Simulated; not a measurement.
# MnO2 monolayer: which magnetic order is lowest

A self-consistent run ends on one state, which hangs on the start. Several orders of MnO2 monolayer are therefore started and their energies compared.

Program: an electronic-structure code. Level of theory: PBEsol with U = 3.2 eV on Mn d; plane-wave spin-polarised DFT, collinear, PAW, relaxation of atoms; PAW set soft_1. Results are calculated unless marked as measured.

## Step 1: Starting point

The cell holds 3 atoms: 1 Mn and 2 O. Cell: a = 2.857 Å, b = 2.857 Å, c = 16.897 Å, α = 90.0°, β = 90.0°, γ = 120.0°. It derives from MnO2. one layer cut from the bulk crystal, unrelaxed, 15 A of vacuum. Vacuum lies along c.

Structure file:

```cif
data_structure
_symmetry_space_group_name_H-M 'P 1'
_symmetry_Int_Tables_number 1
_cell_length_a 2.8569
_cell_length_b 2.8569
_cell_length_c 16.8969
_cell_angle_alpha 90.000
_cell_angle_beta 90.000
_cell_angle_gamma 120.000
_cell_volume 119.43
loop_
_atom_site_label
_atom_site_type_symbol
_atom_site_fract_x
_atom_site_fract_y
_atom_site_fract_z
_atom_site_occupancy
Mn1 Mn 0.00000 0.00000 0.50000 1
O2 O 0.66667 0.33333 0.55613 1
O3 O 0.33333 0.66667 0.44387 1
```

## Step 2: Coarse relaxation

The atoms that the input leaves free are moved downhill until their forces fall under the threshold; the cell stays fixed.

Input file input.yaml:

```yaml
crystal:
  lattice:
    - [2.85687, 0.0, 0.0]
    - [-1.428435, 2.474122, 0.0]
    - [0.0, 0.0, 16.896891]
  atoms:
    - { symbol: Mn, position: [0.0, 0.0, 0.5], spin: 4.5 }
    - { symbol: O, position: [0.666667, 0.333333, 0.556131] }
    - { symbol: O, position: [0.333333, 0.666667, 0.443869] }
magnetization:
  spin_polarized: true
kpoints:
  mp_grid: { grid: [6, 6, 1] }
hamiltonian:
  xc: pbesol
  hubbard:
    sites: [{ species: Mn, l: d, u_eff: 3.2 }]
    projectors: ortho-atomic
  pseudopotentials: { kind: paw, paw: { folder: soft_1 }, xc_functional: pbe }
scf:
  occupations: { method: fermi_dirac, width: 0.1 }
  lower_state_search: "off"
relax:
  adjacent_minimum: "off"
  f_tol: 0.05
  max_steps: 40
```

On the command line:

```bash
dft run input.yaml --threads 4 --pin off --max-ram 8192MiB --backend cpu --events-out ev --progress --plain --runs-dir out
```

Numbers of over 12 decimals in the logs are rounded to 6 here.

The program printed:

```text
Warning: the atoms were moved onto the symmetric positions of the space group found under crystal.symmetry.tolerance 1.0e-5 (fractional; no operation is sought that the atoms, as they stand in a round, miss by more than twice it, and no atom is moved by as much as it), and the run uses the moved positions. Before a round's move an operation carried an atom to 2.86e-6 Å from where it should land, the largest such dist [...]
Engine: dft, aarch64-unknown-linux-gnu
Pseudopotentials: kind: paw
Pseudopotential: Mn, paw, valence charge 15, recommended cutoff 420 eV (normal), soft_1/Mn.paw
Pseudopotential: O, paw, valence charge 6, recommended cutoff 420 eV (normal), soft_1/O.paw
Functional definition: PBEsol
  exchange = pbesol_x
  correlation = pbesol_c
Crystal: 3 atoms, lattice volume = 119.431 Å³
Basis set: ecut = 420 eV, 2337 PW (Γ), exchange–correlation on 40×40×240 points (8 copies of the dense FFT grid, shifted against one another)
Bands: 20, of which v1, the nominal top of the filled ones, is band 14 counted from 1 (13 counted from 0)
Symmetry: 12 space group operations
Space group: P-3m1 (ITA 164), of the structure as read, at distance tolerance 4.9e-5 Å
Magnetic group: BNS 164.85 (UNI 1315), of the structure as read, at distance tolerance 4.9e-5 Å
k-points: 7 of 36
Non-local potential: Mn, projectors of the file, l = 0: 3, l = 1: 2, l = 2: 3, l = 3: 1
Non-local potential: O, projectors of the file, l = 0: 2, l = 1: 2, l = 2: 1
PAW form: soft (Blöchl's): semilocal exchange-correlation on the pseudo side does not see the compensation charge
PAW frozen core: Mn, regenerated for the run's functional, and the local potential with it (the file was generated under x = pbe(κ = 0.804, μ = 0.219515), c = pbe(β = 0.066725))
PAW frozen core: O, regenerated for the run's functional, and the local potential with it (the file was generated under x = pbe(κ = 0.804, μ = 0.219515), c = pbe(β = 0.066725))
PAW one-centre angular grid: Mn, 590 points (default); XC on 64 Gauss nodes
PAW one-centre angular grid: O, 110 points (default); XC on 64 Gauss nodes
Initial density: superposition of atomic densities (neutral atoms: chi_scale 0, normalization atom)
Starting moments: Σ|m| = 4.5 μB on 1 of 3 sites
Initial wavefunctions: pseudopotential atomic-orbital guess
Functional: x = pbesol(κ = 0.804, μ = 0.123457), c = pbesol(β = 0.046)
SCF iter   1: F=—  HF=-4989.693092 eV  |F-HF|=—  |Δ(HF+E_count)|=         —  Δρ=7.32e-2 (↑7.32e-2 ↓5.10e-2)  dr2=1.28e1  dr2_m=1.29e0  M=3.000 μB ∫|m|=3.699 μB  β_m=0.30  ethr=3.10e-3  ⟨swp⟩=7.6  Hψ=1563  notcnv=0
preconditioner: auto → none  [insulator: Δε(μ)=1.501 eV  Ē_g=14.918 eV  σ=0.100 eV  W_gap=1.00  n_scr=10 (ndim 8)  ℏωp=14.8 eV  f_vac=0.707  D(μ)=0.00/eV (n_scr^D=0)  ε∞_Penn≈2.0]
SCF iter   2: F=—  HF=-4988.525387 eV  |F-HF|=—  |Δ(HF+E_count)|=    1.17e0  Δρ=4.84e-2 (↑3.45e-2 ↓4.84e-2)  dr2=5.59e0  dr2_m=4.41e-1  M=3.001 μB ∫|m|=4.008 μB  β_m=0.30  ethr=3.10e-3  ⟨swp⟩=3.8  Hψ=833  notcnv=0  defer=21
SCF iter   3: F=—  HF=-4987.882143 eV  |F-HF|=—  |Δ(HF+E_count)|=   6.43e-1  Δρ=2.87e-2 (↑2.87e-2 ↓2.22e-2)  dr2=3.77e-1  dr2_m=6.17e-1  M=3.000 μB ∫|m|=3.899 μB  β_m=0.30  ethr=3.10e-3  ⟨swp⟩=3.2  Hψ=681  notcnv=0  defer=11
Mixer restart at iter 3: flushing history
spin-set hold released at iteration 3 (the charge has settled, or the pull on large starting moments outlasts its swing): the magnetisation degrees of freedom join the quasi-Newton model from the next iteration; the mixer history was flushed
SCF iter   4: F=—  HF=-4988.004201 eV  |F-HF|=—  |Δ(HF+E_count)|=   1.22e-1  Δρ=2.05e-2 (↑1.49e-2 ↓2.05e-2)  dr2=1.64e-1  dr2_m=2.82e-1  M=3.000 μB ∫|m|=3.856 μB  β_m=0.43  ethr=1.39e-3  ⟨swp⟩=2.9  Hψ=528  notcnv=0  defer=11
SCF iter   5: F=—  HF=-4988.152202 eV  |F-HF|=—  |Δ(HF+E_count)|=   1.48e-1  Δρ=2.12e-2 (↑2.12e-2 ↓8.42e-3)  dr2=3.60e-1  dr2_m=2.00e-1  M=3.000 μB ∫|m|=3.704 μB  β_m=0.48  ethr=6.08e-4  ⟨swp⟩=3.4  Hψ=610  notcnv=0  defer=15
SCF iter   6: F=—  HF=-4988.204952 eV  |F-HF|=—  |Δ(HF+E_count)|=   5.27e-2  Δρ=4.58e-3 (↑4.58e-3 ↓4.56e-3)  dr2=7.73e-4  dr2_m=2.26e-2  M=3.000 μB ∫|m|=3.537 μB  β_m=0.67  ethr=6.08e-4  ⟨swp⟩=2.9  Hψ=515  notcnv=0  defer=15
SCF iter   7: F=—  HF=-4988.222989 eV  |F-HF|=—  |Δ(HF+E_count)|=   1.80e-2  Δρ=2.40e-3 (↑2.40e-3 ↓2.09e-3)  dr2=1.97e-3  dr2_m=5.04e-3  M=3.000 μB ∫|m|=3.416 μB  β_m=0.80  ethr=2.86e-6  ⟨swp⟩=3.0  Hψ=665  notcnv=0  defer=9
SCF iter   8: F=—  HF=-4988.225543 eV  |F-HF|=—  |Δ(HF+E_count)|=   2.55e-3  Δρ=3.01e-4 (↑2.15e-4 ↓3.01e-4)  dr2=9.50e-5  dr2_m=5.35e-5  M=3.000 μB ∫|m|=3.340 μB  β_m=0.86  ethr=2.86e-6  ⟨swp⟩=2.5  Hψ=586  notcnv=0  defer=9
SCF iter   9: F=—  HF=-4988.225579 eV  |F-HF|=—  |Δ(HF+E_count)|=   3.61e-5  Δρ=1.20e-4 (↑1.20e-4 ↓6.27e-5)  dr2=1.67e-5  dr2_m=4.40e-6  M=3.000 μB ∫|m|=3.346 μB  β_m=0.82  ethr=2.31e-7  ⟨swp⟩=5.0  Hψ=959  notcnv=0
SCF iter  10: F=-4988.225576 eV  HF=-4988.225577 eV  |F-HF|=4.99e-7  |Δ(HF+E_count)|=   2.51e-6  Δρ=2.04e-5 (↑1.79e-5 ↓2.04e-5)  dr2=7.66e-7  dr2_m=2.16e-7  M=3.000 μB ∫|m|=3.345 μB  ethr=6.20e-8  ⟨swp⟩=4.0  Hψ=817  notcnv=0
SCF 1 converged in 10 iterations: F = -4988.225576 eV  dr2 = 7.66e-7
[...]
relax step   1: F+E_penalty+E_count = -4988.22557623 eV  Δ(F+E_penalty+E_count) = +0.000e0 eV  max|allowed force component| = 9.817e-2 eV/Å  Δτ_max = 0.0000 Å  (10 SCF iters, dr2 threshold 6.25e-5 eV, accepted)
[...]
Starting moments: Σ|m| = 4.5 μB on 1 of 3 sites; this step starts from the density that it was given
[...]
SCF 2 converged in 6 iterations: F = -4988.225979 eV  dr2 = 2.55e-9
relax step   2: F+E_penalty+E_count = -4988.22597915 eV  Δ(F+E_penalty+E_count) = -4.029e-4 eV  max|allowed force component| = 4.186e-2 eV/Å  Δτ_max = 0.0029 Å  (6 SCF iters, accepted)
SCF converged after 6 iterations
Magnetization: 3.0000 μB (15.0000 up, 12.0000 down)
Absolute magnetization: 3.3506 μB (∫|ρ↑−ρ↓|, with the PAW one-centre terms)
Spin contamination: 0.0948 ħ² per cell (⟨S²⟩ above its minimum at these occupations)
Per-site moments (μB) at R_I (Å): [(2.706328, 0.785442), (-0.068041, 0.785442), (-0.068041, 0.785442)]
Free energy (F): -4988.225979 eV
Harris-Foulkes:  -4988.225979 eV  (|F-HF|=7.10e-9)
Internal energy: -4988.225975 eV  (E = F + TS)
E sigma→0 (E₀):  -4988.225977 eV
Entropy (-TS):   -0.000005 eV (-0.002 meV/atom)
Fermi energy:    -3.012355 eV
--- Per-component energies (eV) ---
  E_band       = -672.374989
  E_kinetic    = 650.693668
  E_local      = -21405.436730  (includes V_loc(G=0)·N_el)
  E_nonlocal   = 553.618397
  E_hartree    = 10136.596642
  E_xc         = -249.522179
  E_vxc        = -320.171800  (∫ρ·V_xc dr)
  E_hubbard    = 2.020700  (on-site DFT+U / exact-exchange correction)
  E_vhub       = -4.085325  (the Hubbard potential's part of the band-sum identity)
  E_paw        = -1603.206502  (= ΣΔE_a)
  E_vpaw       = -420.187919  (= ΣTr[D̂ρ^β])
  E_aug_tail   = 0.001589  (compensation charges beyond the density's cutoff)
  E_ewald      = 6926.768215
  E_core_change = 0.240226  (= ΣΔE_core)
  E_smearing   = -0.000005  (= −TS)
  E_closure    = 0.000000  (closes the sum)
  Σ components = -4988.225979   (vs F -4988.225979, Δ=0.00e0)
--- Forces (eV/Å), atoms counted from 1 ---
  atom   1  Mn    -0.00000000     0.00000000     0.00000000
  atom   2  O      0.00000000     0.00000000     0.04186460
  atom   3  O     -0.00000000    -0.00000000    -0.04186460
  max |Σ_I F_I| component: 4.63e-18 eV/Å
Occupation matrices written to <dir>
--- Relaxed structure (2 steps of the walk, 2 accepted, 0 SCFs on fresh bases) ---
  F+E_penalty+E_count = -4988.22597915 eV   max|allowed force component| = 4.186e-2 eV/Å
  atoms:
    - { symbol: Mn, position: [0, 0, 0.500000] }
    - { symbol: O, position: [0.666667, 0.333333, 0.556302] }
    - { symbol: O, position: [0.333333, 0.666667, 0.443698] }
```

Elapsed: 1.9 s, on 4 threads of Arm Neoverse V1, shared host; peak memory 0.36 GiB.

Hardly anything moved in the relaxation; the energy changed by under 0.2 meV an atom.

## Step 3: Relaxation

input.yaml, the sections that differ from step 2:

```yaml
crystal:
  lattice:
    - [2.85687, 0.0, 0.0]
    - [-1.428435, 2.474122, 0.0]
    - [0.0, 0.0, 16.896891]
  atoms:
    - { symbol: Mn, position: [0.0, 0.0, 0.5], spin: 4.5 }
    - { symbol: O, position: [0.66666667, 0.33333333, 0.5563024] }
    - { symbol: O, position: [0.33333333, 0.66666667, 0.4436976] }
kpoints:
  mp_grid: { grid: [10, 10, 1] }
relax:
  adjacent_minimum: "off"
  f_tol: 0.01
  max_steps: 60
# magnetization, hamiltonian, scf: as in step 2
```

The program printed:

```text
[...]
Crystal: 3 atoms, lattice volume = 119.431 Å³
Basis set: ecut = 420 eV, 2337 PW (Γ), exchange–correlation on 40×40×240 points (8 copies of the dense FFT grid, shifted against one another)
Bands: 20, of which v1, the nominal top of the filled ones, is band 14 counted from 1 (13 counted from 0)
Symmetry: 12 space group operations
[...]
k-points: 14 of 100
[...]
Starting moments: Σ|m| = 4.5 μB on 1 of 3 sites
[...]
SCF iter   1: F=—  HF=-4989.690447 eV  |F-HF|=—  |Δ(HF+E_count)|=         —  Δρ=7.31e-2 (↑7.31e-2 ↓5.09e-2)  dr2=1.27e1  dr2_m=1.29e0  M=3.000 μB ∫|m|=3.702 μB  β_m=0.30  ethr=3.10e-3  ⟨swp⟩=7.5  Hψ=3138  notcnv=0
[...]
SCF iter  10: F=-4988.225759 eV  HF=-4988.225759 eV  |F-HF|=3.41e-8  |Δ(HF+E_count)|=   2.55e-6  Δρ=2.24e-5 (↑1.76e-5 ↓2.24e-5)  dr2=4.25e-7  dr2_m=3.19e-7  M=3.000 μB ∫|m|=3.346 μB  ethr=9.26e-9  ⟨swp⟩=5.6  Hψ=2033  notcnv=0
SCF 1 converged in 10 iterations: F = -4988.225759 eV  dr2 = 4.25e-7
[...]
relax step   1: F+E_penalty+E_count = -4988.22575906 eV  Δ(F+E_penalty+E_count) = +0.000e0 eV  max|allowed force component| = 4.305e-2 eV/Å  Δτ_max = 0.0000 Å  (10 SCF iters, dr2 threshold 2.50e-6 eV, accepted)
[...]
relax step   2: F+E_penalty+E_count = -4988.22583623 eV  Δ(F+E_penalty+E_count) = -7.717e-5 eV  max|allowed force component| = 1.794e-2 eV/Å  Δτ_max = 0.0013 Å  (5 SCF iters, dr2 threshold 1.16e-7 eV, accepted)
[...]
relax step   3: F+E_penalty+E_count = -4988.22585339 eV  Δ(F+E_penalty+E_count) = -1.716e-5 eV  max|allowed force component| = 6.648e-4 eV/Å  Δτ_max = 0.0009 Å  (5 SCF iters, accepted)
SCF converged after 5 iterations
Magnetization: 3.0000 μB (15.0000 up, 12.0000 down)
Absolute magnetization: 3.3501 μB (∫|ρ↑−ρ↓|, with the PAW one-centre terms)
[...]
Per-site moments (μB) at R_I (Å): [(2.707211, 0.785894), (-0.067920, 0.785894), (-0.067920, 0.785894)]
Free energy (F): -4988.225853 eV
[...]
Internal energy: -4988.225849 eV  (E = F + TS)
E sigma→0 (E₀):  -4988.225851 eV
Entropy (-TS):   -0.000005 eV (-0.002 meV/atom)
Fermi energy:    -3.038783 eV
[...]
--- Forces (eV/Å), atoms counted from 1 ---
  atom   1  Mn    -0.00000000     0.00000000     0.00000000
  atom   2  O      0.00000000     0.00000000     0.00066476
  atom   3  O     -0.00000000    -0.00000000    -0.00066476
  max |Σ_I F_I| component: 4.63e-18 eV/Å
Occupation matrices written to <dir>
--- Relaxed structure (3 steps of the walk, 3 accepted, 0 SCFs on fresh bases) ---
  F+E_penalty+E_count = -4988.22585339 eV   max|allowed force component| = 6.648e-4 eV/Å
  atoms:
    - { symbol: Mn, position: [0, 0, 0.500000] }
    - { symbol: O, position: [0.666667, 0.333333, 0.556432] }
    - { symbol: O, position: [0.333333, 0.666667, 0.443568] }
```

It took 3.5 s on 4 threads; peak memory 0.4 GiB.

No atom moved by 0.005 Å in the relaxation.

(Continued in part 2 of 2.)

[Logs and program files are shortened in this print: banners, set-up blocks, solver, clock and traceback lines can be left out without a mark of their own.]

[Logs are printed without paths, hosts, clocks, repeated set-up lines and the standing remarks that a program may print on its own settings, such as how far it seeks lower states.]

[Hosts, paths, dates, database ids (printed as entryN), source tags and the programs' standing remarks are cut or masked in the printed files.]

[Where a cell is said to come from a database of computed structures, the database is the Materials Project.]
